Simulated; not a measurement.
# Monolayer GeS, strain -3 %: surface electronic structure, part 2 of 3

How far below the vacuum do the levels of monolayer GeS, strain -3 % lie, and where along the normal do they sit?

DFT, PBEsol, plane-wave PAW, scalar-relativistic; PAW set soft_1.

So far: Set-up; The crystal that the slab is cut from; Relaxation; Layer-resolved bands, DOS and potential.

## Step 4: Layer-resolved bands, DOS and potential (continued)

A(k,E), total over k along the path and E. Zero: valence-band maximum.

Ten even steps from '_' (0.02 eV⁻¹) to '@' (3.97 eV⁻¹), each cell a mean:
```
==::::==--====::::====++****@@@@**==::++++++++++++--==##**++
::++==--..::::------==::::========++++--......::--++..::++::
++****::::____........--====++****--..____________::==..--**
++==::++::__________..--==--::....__________________--==::==
++::::::::--::::::--::..______________________________--****
..::..____..........____________________________________....
________________________....________________________________
__________..::::::..__..::::------__________________________
......::--::....::------....--======________________________
++++++==....______..==------..____----______________..--++++
--::..::----::::::==------::..______--++----======++++==----
..........::--====--::::--==++==..__..::==--------::........
**++--------::::......::++**======::::..____________..::++**
------::......::::--==++--::++**##**++==..________::++++==--
**++----------::::----....--::::==--..--==..__..--++--::++**
..::++++==----::----::::::..______==::__::++--++++::::++::..
____..::--====++==--::..__________..==....::++--::--++..____
________..::====--..________________::++----++++++==..______
________..::....::::__________________::====--::..__________
________::________....______________________________________
______::..__________::..____________________________________
____....______________::..__________________________________
```
Columns: k along the path (Å⁻¹) from 0 to 3.28 (not evenly spaced); rows upwards: E (eV) from -7.11 to 3.58.

A(k,E), top over k along the path and E. Zero: valence-band maximum.

Values in eV⁻¹, 12 rows by 16 columns, each cell a mean:
```
0.42 0.38 0.24 0.29 0.26 0.39 0.43 0.70 0.71 0.51 0.50 0.49 0.50 0.44 0.52 0.56
0.58 0.49 0.20 0.08 0.11 0.15 0.44 0.49 0.48 0.23 0.07 0.05 0.06 0.18 0.27 0.41
0.40 0.26 0.28 0.29 0.29 0.27 0.14 0.11 0.07 0.04 0.02 0.02 0.02 0.03 0.24 0.47
0.08 0.07 0.07 0.11 0.11 0.06 0.11 0.13 0.08 0.04 0.02 0.02 0.02 0.02 0.04 0.07
0.12 0.21 0.30 0.29 0.29 0.31 0.25 0.27 0.38 0.24 0.04 0.03 0.03 0.04 0.07 0.10
0.46 0.41 0.28 0.18 0.19 0.38 0.35 0.17 0.08 0.29 0.38 0.33 0.35 0.41 0.50 0.46
0.31 0.24 0.25 0.32 0.33 0.18 0.28 0.39 0.31 0.16 0.28 0.33 0.31 0.25 0.18 0.30
0.39 0.25 0.18 0.19 0.20 0.27 0.27 0.42 0.59 0.51 0.39 0.09 0.07 0.29 0.43 0.41
0.20 0.37 0.34 0.27 0.29 0.30 0.27 0.11 0.07 0.25 0.14 0.39 0.42 0.29 0.31 0.19
0.02 0.06 0.23 0.47 0.39 0.12 0.04 0.02 0.02 0.10 0.30 0.34 0.38 0.31 0.08 0.02
0.01 0.03 0.20 0.08 0.12 0.16 0.02 0.01 0.01 0.02 0.09 0.14 0.09 0.04 0.02 0.01
0.01 0.14 0.06 0.02 0.02 0.11 0.13 0.01 0.01 0.01 0.02 0.02 0.02 0.01 0.01 0.01
```
Columns: k along the path (Å⁻¹) from 0 to 3.28 (not evenly spaced); rows upwards: E (eV) from -7.11 to 3.58.

A(k,E), middle over k along the path and E. Zero: valence-band maximum.

Ten even steps from '0' (0.005 eV⁻¹) to '9' (0.770 eV⁻¹), each cell a mean:
```
311324312344446643245666533444
132312234452233235521122351131
345220011013323452100000024114
332420000012321110000000003412
322212111210000000000000000353
011000111000000000000000000010
000000000000010000000000000000
000001222100123430000000000000
011232112322114433000000000000
555310000133331002200000001245
321111111222211000233344444323
111111122112235410023333321111
753211111013774553210000001367
445211122357437998761000025754
984454332442243254134100253379
237654334424310014202434423742
001354444431000001511243247200
000012453100000000253355751000
000002112200000000025433200000
000010000110000000000000000000
000100000010000000000000000000
000000000001000000000000000000
```
Columns: k along the path (Å⁻¹) from 0 to 3.28 (not evenly spaced); rows upwards: E (eV) from -7.11 to 3.58.

Peaks of A(k,E) at the labelled points: for each region the eleven nearest the zero at most, each over 6 % of that point's highest, and the highest may be left out; weight and spread sum the levels within three half widths or 0.3 eV, so near peaks share levels. Peaks of the spectral function, the first 40 of 71 rows:

| point | weight on | E (eV) | A (1/eV) | weight near the peak | rms spread of levels (eV) |
| --- | --- | --- | --- | --- | --- |
| X | total | -3.45 | 3.372 | 2 | 0 |
| X | total | -2.55 | 3.41 | 2 | 0 |
| X | total | -1.19 | 3.306 | 2 | 0 |
| X | total | 1.53 | 3.466 | 2 | 0 |
| X | total | 2.25 | 3.506 | 2 | 0 |
| X | total | 3.49 | 3.304 | 2 | 0 |
| X | top | -3.45 | 0.709 | 0.419 | 0 |
| X | top | -2.55 | 0.732 | 0.427 | 0 |
| X | top | -1.19 | 0.884 | 0.538 | 0 |
| X | top | 1.53 | 0.942 | 0.548 | 0 |
| X | top | 2.25 | 0.87 | 0.49 | 0 |
| X | top | 3.49 | 0.974 | 0.593 | 0 |
| X | middle | -3.45 | 0.962 | 0.578 | 0 |
| X | middle | -2.57 | 0.802 | 0.468 | 0 |
| X | middle | -1.19 | 0.64 | 0.385 | 0 |
| X | middle | 1.53 | 0.4 | 0.225 | 0 |
| X | middle | 2.25 | 0.487 | 0.281 | 0 |
| X | middle | 3.49 | 0.47 | 0.284 | 0 |
| Γ | total | -5.03 | 1.996 | 2 | 0.225 |
| Γ | total | -4.59 | 2.284 | 3 | 0.334 |
| Γ | total | -4.25 | 2.162 | 2 | 0.184 |
| Γ | total | -3.25 | 1.817 | 1 | 0 |
| Γ | total | -2.25 | 1.94 | 2 | 0.25 |
| Γ | total | -1.77 | 1.91 | 2 | 0.25 |
| Γ | total | -0.23 | 1.699 | 1 | 0 |
| Γ | total | 1.21 | 1.701 | 1 | 0 |
| Γ | total | 2.83 | 1.779 | 1 | 0 |
| Γ | top | -5.03 | 0.542 | 0.589 | 0.224 |
| Γ | top | -4.61 | 0.656 | 0.767 | 0.312 |
| Γ | top | -3.25 | 0.318 | 0.165 | 0 |
| Γ | top | -2.27 | 0.493 | 0.48 | 0.249 |
| Γ | top | -1.77 | 0.429 | 0.48 | 0.249 |
| Γ | top | -0.23 | 0.551 | 0.329 | 0 |
| Γ | top | 1.21 | 0.554 | 0.331 | 0 |
| Γ | top | 2.83 | 0.342 | 0.183 | 0 |
| Γ | middle | -5.05 | 0.52 | 0.393 | 0.197 |
| Γ | middle | -4.57 | 0.341 | 0.642 | 0.375 |
| Γ | middle | -4.25 | 0.477 | 0.35 | 0.167 |
| Γ | middle | -3.25 | 0.387 | 0.22 | 0 |
| Γ | middle | -2.27 | 0.182 | 0.183 | 0.249 |

The DOS has structure finer than the step of the table below, so its rows give means over 1 eV, whole bins alone (the curve runs from -26.3 to 5.01 eV). Peaks (eV: height): total -24.4: 77.0; S 3p -4.3: 2.24, -3.9: 2.34, -2.9: 2.60, -2.3: 2.51; Ge 4p 1.7: 1.38, 2.3: 2.19, 3.4: 3.25, 4.4: 2.44; Ge 4s -8.3: 2.53, -7.5: 0.904, -1.7: 0.624, -1.3: 0.685; S 3s -14.1: 0.923, -13.6: 1.17, -12.8: 3.32.

DOS against E, zero at the valence-band maximum; means over each step; values in states/eV/cell:

| E (eV) | total | S 3p | Ge 4p | Ge 4s | S 3s | Ge 3d |
| --- | --- | --- | --- | --- | --- | --- |
| -25 | 1.51 | 0.00153 | 1.8e-4 | 1.4e-5 | 8.6e-4 | 1.50 |
| -24 | 18.5 | 0.0157 | 0.00179 | 1.2e-4 | 0.00708 | 18.5 |
| -23 | 0 | 0 | 0 | 0 | 0 | 0 |
| -22 | 0 | 0 | 0 | 0 | 0 | 0 |
| -21 | 0 | 0 | 0 | 0 | 0 | 0 |
| -20 | 0 | 0 | 0 | 0 | 0 | 0 |
| -19 | 0 | 0 | 0 | 0 | 0 | 0 |
| -18 | 0 | 0 | 0 | 0 | 0 | 0 |
| -17 | 0 | 0 | 0 | 0 | 0 | 0 |
| -16 | 0 | 0 | 0 | 0 | 0 | 0 |
| -15 | 0.290 | 0.00691 | 0.0385 | 0.0805 | 0.163 | 0 |
| -14 | 1.07 | 0.0360 | 0.211 | 0.194 | 0.627 | 0.00106 |
| -13 | 2.47 | 0.0366 | 0.400 | 0.178 | 1.84 | 0.00680 |
| -12 | 0.166 | 8.3e-4 | 0.0274 | 0.00376 | 0.133 | 5.3e-4 |
| -11 | 0 | 0 | 0 | 0 | 0 | 0 |
| -10 | 0 | 0 | 0 | 0 | 0 | 0 |
| -9 | 0.476 | 0.157 | 0.0139 | 0.287 | 0.0161 | 2.2e-4 |
| -8 | 2.30 | 0.701 | 0.0944 | 1.31 | 0.181 | 0.00119 |
| -7 | 0.700 | 0.219 | 0.0322 | 0.319 | 0.126 | 5.8e-4 |
| -6 | 0.487 | 0.177 | 0.0575 | 0.161 | 0.0883 | 3.5e-4 |
| -5 | 1.42 | 0.782 | 0.430 | 0.135 | 0.0586 | 0.00143 |
| -4 | 2.85 | 1.79 | 0.827 | 0.141 | 0.0531 | 0.00371 |
| -3 | 2.50 | 1.78 | 0.578 | 0.0605 | 0.0439 | 0.00347 |
| -2 | 2.32 | 1.57 | 0.481 | 0.217 | 0.0207 | 0.00248 |
| -1 | 2.38 | 1.19 | 0.631 | 0.474 | 0.0363 | 0.00126 |
| 0 | 0.568 | 0.334 | 0.104 | 0.109 | 0.00844 | 4.3e-4 |
| 1 | 0.301 | 0.0277 | 0.227 | 0.00623 | 0.0257 | 8.0e-5 |
| 2 | 2.16 | 0.347 | 1.43 | 0.0574 | 0.180 | 7.2e-4 |
| 3 | 3.21 | 0.630 | 1.96 | 0.0786 | 0.168 | 0.00106 |
| 4 | 2.98 | 0.718 | 1.62 | 0.0532 | 0.0771 | 9.6e-4 |

Simulated valence spectra by photon energy, shown to 13 eV, since a deeper line would dwarf them at some energies; the 100 % can be that line's tail at the edge; this run's widths, added to any smearing of the DOS itself: Gaussian 0.35 eV, Lorentzian 0.1 eV plus 0.03 an eV of depth. Table of intensity by binding energy, zero at the valence-band maximum; values in % of the maximum within 13 eV:

| binding energy (eV) | 21.2 eV | 60 eV | 1253.6 eV | 1486.7 eV | 5414.7 eV |
| --- | --- | --- | --- | --- | --- |
| -1 | 1.19 | 1.85 | 1.54 | 1.40 | 0.886 |
| 0 | 14.1 | 16.0 | 11.2 | 10.7 | 9.09 |
| 1 | 59.9 | 61.5 | 49.1 | 47.6 | 43.7 |
| 2 | 67.1 | 68.2 | 42.0 | 39.4 | 27.8 |
| 3 | 91.3 | 90.4 | 51.4 | 47.4 | 27.1 |
| 4 | 96.7 | 92.4 | 57.8 | 53.9 | 33.9 |
| 5 | 45.7 | 45.6 | 32.9 | 31.2 | 23.2 |
| 6 | 11.9 | 20.0 | 20.0 | 19.7 | 21.0 |
| 7 | 9.05 | 18.7 | 20.5 | 20.5 | 24.0 |
| 8 | 27.3 | 54.0 | 63.5 | 64.5 | 83.4 |
| 9 | 6.99 | 14.9 | 17.1 | 17.1 | 21.0 |
| 10 | 1.11 | 4.72 | 5.35 | 5.06 | 4.41 |
| 11 | 0.541 | 5.42 | 6.41 | 6.06 | 4.87 |
| 12 | - | 16.3 | 20.8 | 20.5 | 18.9 |

Maxima picked by a test of local sharpness, so broad peaks and shoulders can be missing; peaks within 0.45 eV of a curve's cut are left out. Valence peaks, by row, the first 40 of 41 rows:

| photon energy (eV) | binding energy (eV) | height (% of the maximum within 13 eV) | main shell | its share (%) |
| --- | --- | --- | --- | --- |
| 21.2 | 8.26 | 32.8 | S 3p | 91.24 |
| 21.2 | 3.96 | 97.36 | S 3p | 76.66 |
| 21.2 | 2.76 | 100 | S 3p | 83.33 |
| 21.2 | 1.71 | 70.63 | S 3p | 76.44 |
| 21.2 | 1.26 | 64.77 | S 3p | 72.24 |
| 21.2 | 0.66 | 69.67 | S 3p | 75.94 |
| 60 | 24.36 | 1856 | Ge 3d | 99.95 |
| 60 | 12.81 | 75.71 | S 3s | 86.83 |
| 60 | 8.26 | 64.04 | S 3p | 51.06 |
| 60 | 6.11 | 20.81 | S 3p | 50.68 |
| 60 | 3.96 | 92.98 | S 3p | 87.7 |
| 60 | 2.76 | 100 | S 3p | 91.04 |
| 60 | 1.76 | 70.77 | S 3p | 84 |
| 60 | 1.26 | 65.63 | S 3p | 77.89 |
| 60 | 0.66 | 71.73 | S 3p | 80.58 |
| 1254 | 24.36 | 1947 | Ge 3d | 99.97 |
| 1254 | 12.81 | 100 | S 3s | 82.98 |
| 1254 | 8.26 | 75.14 | Ge 4s | 66.6 |
| 1254 | 6.16 | 21.48 | Ge 4s | 40.14 |
| 1254 | 3.96 | 57.94 | S 3p | 55.21 |
| 1254 | 2.81 | 55.56 | S 3p | 63.96 |
| 1254 | 1.66 | 50.82 | S 3p | 44.41 |
| 1254 | 1.26 | 53.45 | S 3p | 37.52 |
| 1254 | 0.66 | 54.53 | S 3p | 41.59 |
| 1487 | 24.36 | 1601 | Ge 3d | 99.96 |
| 1487 | 12.81 | 100 | S 3s | 83.41 |
| 1487 | 8.26 | 76.42 | Ge 4s | 69.53 |
| 1487 | 6.16 | 21.33 | Ge 4s | 42.93 |
| 1487 | 3.96 | 54.02 | S 3p | 52.04 |
| 1487 | 2.81 | 51.16 | S 3p | 61.05 |
| 1487 | 1.66 | 48.71 | S 3p | 40.72 |
| 1487 | 1.26 | 51.87 | Ge 4s | 35.56 |
| 1487 | 0.71 | 52.62 | S 3p | 37.5 |
| 5415 | 24.36 | 305.5 | Ge 3d | 99.83 |
| 5415 | 12.81 | 98.59 | S 3s | 83.86 |
| 5415 | 8.26 | 100 | Ge 4s | 85.83 |
| 5415 | 6.16 | 23.42 | Ge 4s | 63.14 |
| 5415 | 4.16 | 34.14 | Ge 4p | 36.92 |
| 5415 | 2.86 | 28.96 | S 3p | 35.83 |
| 5415 | 1.26 | 47.95 | Ge 4s | 62.14 |

From the valence-band maximum. The planar mean, electrostatic potential by z:

| z (Å) | planar mean, electrostatic potential (eV) |
| --- | --- |
| 0.0 | 4.53 |
| 0.5 | 4.53 |
| 1.0 | 4.53 |
| 1.5 | 4.53 |
| 2.0 | 4.53 |
| 2.5 | 4.53 |
| 3.0 | 4.53 |
| 3.5 | 4.53 |
| 4.0 | 4.53 |
| 4.5 | 4.52 |
| 5.0 | 4.50 |
| 5.5 | 4.43 |
| 6.0 | 4.08 |
| 6.5 | 2.57 |
| 7.0 | -3.00 |
| 7.5 | -9.26 |
| 8.0 | -8.72 |
| 8.5 | -1.13 |
| 9.0 | 0.773 |
| 9.5 | -6.60 |
| 10.0 | -9.81 |
| 10.5 | -5.75 |
| 11.0 | 1.10 |
| 11.5 | 3.77 |
| 12.0 | 4.35 |
| 12.5 | 4.49 |
| 13.0 | 4.52 |
| 13.5 | 4.52 |
| 14.0 | 4.53 |
| 14.5 | 4.53 |
| 15.0 | 4.53 |
| 15.5 | 4.53 |
| 16.0 | 4.53 |
| 16.5 | 4.53 |
| 17.0 | 4.53 |
| 17.5 | 4.53 |

The run (SCF, states at listed k-points and DOS, PBEsol, GeS, 4 atoms, k-mesh 8×6×1, cutoff 420 eV) took 21 s on 4 threads of Intel Xeon at 2.50GHz (Skylake/Cascade Lake), shared host.

(Part 2 of 3 ends here.)

[Logs are printed without paths, hosts, clocks, repeated set-up lines and the standing remarks that a program may print on its own settings, such as how far it seeks lower states.]

[Hosts, paths, dates, database ids (printed as entryN), source tags and the programs' standing remarks are cut or masked in the printed files.]

[Maps of the electrostatic potential energy from the program leave out the sawtooth potential of an applied field or a dipole correction, so their vacuum need not be flat; work functions include it.]
